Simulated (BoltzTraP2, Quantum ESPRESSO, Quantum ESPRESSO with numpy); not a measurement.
# BP: polar coupling, polarons and model mobilities, part 2 of 2

Wanted: Fröhlich constants, polaron energies and a first estimate of mobilities in BP.

Quantum ESPRESSO 7.5; DFT LDA, scalar-relativistic, plane waves, PseudoDojo norm-conserving pseudopotentials.

So far, mean eps_0 (ions relaxed, fixed cell): step 6 (dynmat.x) 9.36.

**8. Polaron and mobility models**

The masses and dielectric data now enter closed formulas: Feynman's polaron for polar coupling, and, with the potentials and the stiffness, relaxation times for acoustic, polar and impurity scattering.

This step: DFT LDA, scalar-relativistic, plane waves, PseudoDojo norm-conserving pseudopotentials (Quantum ESPRESSO with numpy post-processing).

Numbers from this step:

```
electron hydrogenic level          : 48.5 meV, effective-mass donor or acceptor, conductivity mass and static constant
electron bohr radius               : 15.9 Å
hole hydrogenic level              : 52.8 meV, effective-mass donor or acceptor, conductivity mass and static constant
hole bohr radius                   : 14.6 Å
Fröhlich estimate of the gap shift : -2.1 meV, zero-point, weak-coupling estimate
Wannier exciton binding            : 25.9, 25.3 meV, with eps_inf and with eps_static
```

Parabolic valleys; elastic rates added, polar scattering with in-scattering (Rode's ladder). Electrons at 300 K, model:

| n = N_ionised (cm^-3) | mobility (cm²/Vs) | \|S\| (uV/K) | conductivity (S/cm) | power factor (uW/cm K²) |
| --- | --- | --- | --- | --- |
| 1.00e15 | 3380 | 1083 | 0.542 | 0.636 |
| 1.00e16 | 2760 | 902 | 4.43 | 3.6 |
| 1.00e17 | 1620 | 736 | 26 | 14.1 |
| 1.00e18 | 654 | 572 | 105 | 34.3 |
| 1.00e19 | 297 | 371 | 475 | 65.3 |
| 1.00e20 | 228 | 154 | 3660 | 87.2 |

Parabolic valleys; elastic rates added, polar scattering with in-scattering (Rode's ladder). Holes at 300 K, model:

| n = N_ionised (cm^-3) | mobility (cm²/Vs) | \|S\| (uV/K) | conductivity (S/cm) | power factor (uW/cm K²) |
| --- | --- | --- | --- | --- |
| 1.00e15 | 3120 | 1054 | 0.5 | 0.555 |
| 1.00e16 | 2570 | 871 | 4.12 | 3.13 |
| 1.00e17 | 1530 | 705 | 24.5 | 12.2 |
| 1.00e18 | 612 | 543 | 98 | 28.9 |
| 1.00e19 | 254 | 348 | 407 | 49.4 |
| 1.00e20 | 152 | 144 | 2440 | 50.4 |

Isotropic Froehlich model, one effective LO mode; binding, v, w, mass and radius near 0 K, while the mobility takes v and w at 300 K. Polarons, by row:

| carrier | Froehlich alpha | alpha hw (meV) | Feynman binding energy (meV) | v | w | model mass v²/w² (band masses) | radius (Å) | Hellwarth mobility at 300 K (cm²/Vs) |
| --- | --- | --- | --- | --- | --- | --- | --- | --- |
| electron | 0.0102 | 1.01 | 1.01 | 2.95 | 2.95 | 1 | 252 | 27700 |
| hole | 0.0115 | 1.14 | 1.14 | 2.95 | 2.95 | 1 | 210 | 22500 |

300 K, model. Mobility against carriers; values in cm²/Vs:

| carriers (cm^-3) | electron, mobility | hole, mobility |
| --- | --- | --- |
| 1.0e15 | 3380 | 3120 |
| 1.0e16 | 2760 | 2570 |
| 1.0e17 | 1620 | 1530 |
| 1.0e18 | 654 | 612 |
| 1.0e19 | 297 | 254 |
| 1.0e20 | 228 | 152 |

Models at n = N_ionised = 1e16 cm^-3; no intervalley or optical deformation scattering. Table of electron mobility by temperature; values in cm²/Vs:

| temperature (K) | Hellwarth polaron | acoustic | polar optical | impurity | total |
| --- | --- | --- | --- | --- | --- |
| 100 | 2.2e7 | 20000 | 2.0e8 | 11000 | 5420 |
| 150 | 7.0e5 | 10900 | 4.6e6 | 17500 | 4930 |
| 200 | 1.3e5 | 7080 | 6.8e5 | 24700 | 4120 |
| 300 | 27700 | 3850 | 92100 | 40400 | 2760 |
| 400 | 13100 | 2500 | 31500 | 57700 | 1930 |
| 500 | 8460 | 1790 | 15900 | 76400 | 1420 |
| 700 | 5140 | 1080 | 7170 | 1.2e5 | 882 |

Models at n = N_ionised = 1e16 cm^-3; no intervalley or optical deformation scattering. The hole mobility by temperature; values in cm²/Vs:

| temperature (K) | Hellwarth polaron | acoustic | polar optical | impurity | total |
| --- | --- | --- | --- | --- | --- |
| 100 | 1.8e7 | 18500 | 1.6e8 | 10900 | 5200 |
| 150 | 5.7e5 | 10100 | 3.7e6 | 17500 | 4680 |
| 200 | 1.1e5 | 6540 | 5.5e5 | 24600 | 3880 |
| 300 | 22500 | 3560 | 75000 | 40500 | 2570 |
| 400 | 10700 | 2310 | 25600 | 58000 | 1780 |
| 500 | 6880 | 1650 | 13000 | 76900 | 1300 |
| 700 | 4180 | 999 | 5830 | 1.2e5 | 803 |

Formulas: α = (e²/4πε₀ħ)(1/ε∞ − 1/ε₀)√(m/2ħω) with the density-of-states mass of one valley; Feynman's variational v and w at temperature (Ōsaka), with Hellwarth's mobility on the conductivity mass; acoustic rate ∝ D² kT g(E)/C; Brooks–Herring impurities; elastic rates added at each energy, and the polar term solved with its in-scattering on Rode's ladder of energies E ± ħω; hydrogenic level 13.6 eV · m/ε₀² on the conductivity mass. The relaxation-time rows were computed again from the same inputs, since a first pass had left out the in-scattering and read low.

The models took:

| Quantity | Value |
| --- | --- |
| masses from | DFT LDA, scalar-relativistic, plane waves, PseudoDojo norm-conserving pseudopotentials  |
| coupling from | DFT LDA, scalar-relativistic, plane waves, PseudoDojo norm-conserving pseudopotentials  |
| ε∞ | 9.242  |
| ε static | 9.361  |
| LO energy | 99.05 meV, effective (Hellwarth-Biaggio B) |
| longitudinal modulus | 371.6 GPa |
| potential reference | electrostatic potential at the nuclei  |
| electron DOS mass | 0.397 m_e, one valley and band |
| electron conductivity mass | 0.312 m_e |
| electron valleys or bands | 6  |
| electron deformation potential | 8.69 eV (0.5 at least) |
| hole DOS mass | 0.505 m_e, one valley and band |
| hole conductivity mass | 0.34 m_e |
| hole valleys or bands | 3  |
| hole deformation potential | 7.23 eV (0.5 at least) |

**9. Results**

- electron polaron: α = 0.0102, binding 1.01 meV, Hellwarth mobility (polar modes) 27700 cm²/Vs at 300 K
- hole polaron: α = 0.0115, binding 1.14 meV, Hellwarth mobility (polar modes) 22500 cm²/Vs at 300 K
- electron mobility, model, 300 K, 1e17 cm⁻³: 1620 cm²/Vs
- hole mobility, model, 300 K, 1e17 cm⁻³: 1530 cm²/Vs
- electron hydrogenic level: 48.5 meV, effective-mass donor or acceptor, conductivity mass and static constant
- electron bohr radius: 15.9 Å
- hole hydrogenic level: 52.8 meV, effective-mass donor or acceptor, conductivity mass and static constant
- hole bohr radius: 14.6 Å
- Fröhlich estimate of the gap shift: -2.1 meV, zero-point, weak-coupling estimate
- Wannier exciton binding: 25.9, 25.3 meV, with eps_inf and with eps_static

The relaxation-time mobilities include in-scattering, computed again from the inputs after a first pass without it. Both carriers couple weakly to the polar modes (α under 1), and a band picture holds. Two models stand side by side: the polaron model dresses the carrier and counts polar modes alone, while the relaxation-time model keeps the bare mass and adds acoustic and impurity scattering, so their mobilities need not agree. Hellwarth's formula also reads low where kT is well under the phonon energy, by about 3kT/2ħω. For electrons at 300 K and 1e16 cm⁻³ the acoustic scattering limits the model's mobility. For holes at 300 K and 1e16 cm⁻³ the acoustic scattering limits the model's mobility. These are closed-form models on parabolic, isotropic bands, good for trends. They leave out intervalley, optical deformation and piezoelectric scattering, so where polar coupling is weak the mobilities can be several times too high, for holes up to ten times. Semilocal functionals usually give gaps that are too small, and light masses that are too light along with them. Without spin–orbit coupling the valence top is threefold; the coupling would split off one band and change the heavy-hole masses.

Wall times in the study that this comes from, which may hold more runs than are used here (LDA, BP, 2 atoms, cutoff 76 Ry), on shared hosts:

| program | run | k-mesh | hardware | runs | wall time |
| --- | --- | --- | --- | --- | --- |
| Quantum ESPRESSO's pw.x | SCF | 10×10×10 | 8 MPI ranks of Arm Neoverse V1 | 1 | 2.7 s |
| Quantum ESPRESSO's pw.x | bands at fixed density | – | 8 MPI ranks of Arm Neoverse V1 | 1 | 6.2 s |
| Quantum ESPRESSO's ph.x | phonons by linear response | 10×10×10 | 8 MPI ranks of Arm Neoverse V1 | 1 | 20 s |
| Quantum ESPRESSO's dynmat.x | zone-centre modes, IR and Raman | 10×10×10 | 1 thread of Arm Neoverse V1 | 2 | 0.45 s each |

Each time is that of one step. Some steps read the files of earlier runs, which need not all be listed here.

[Launcher and loader lines and one remark on files are left out of these logs.]

[Logs are printed without paths, hosts, clocks, repeated set-up lines and the standing remarks that a program may print on its own settings, such as how far it seeks lower states.]

[Hosts, paths, dates, database ids (printed as entryN), source tags and the programs' standing remarks are cut or masked in the printed files.]
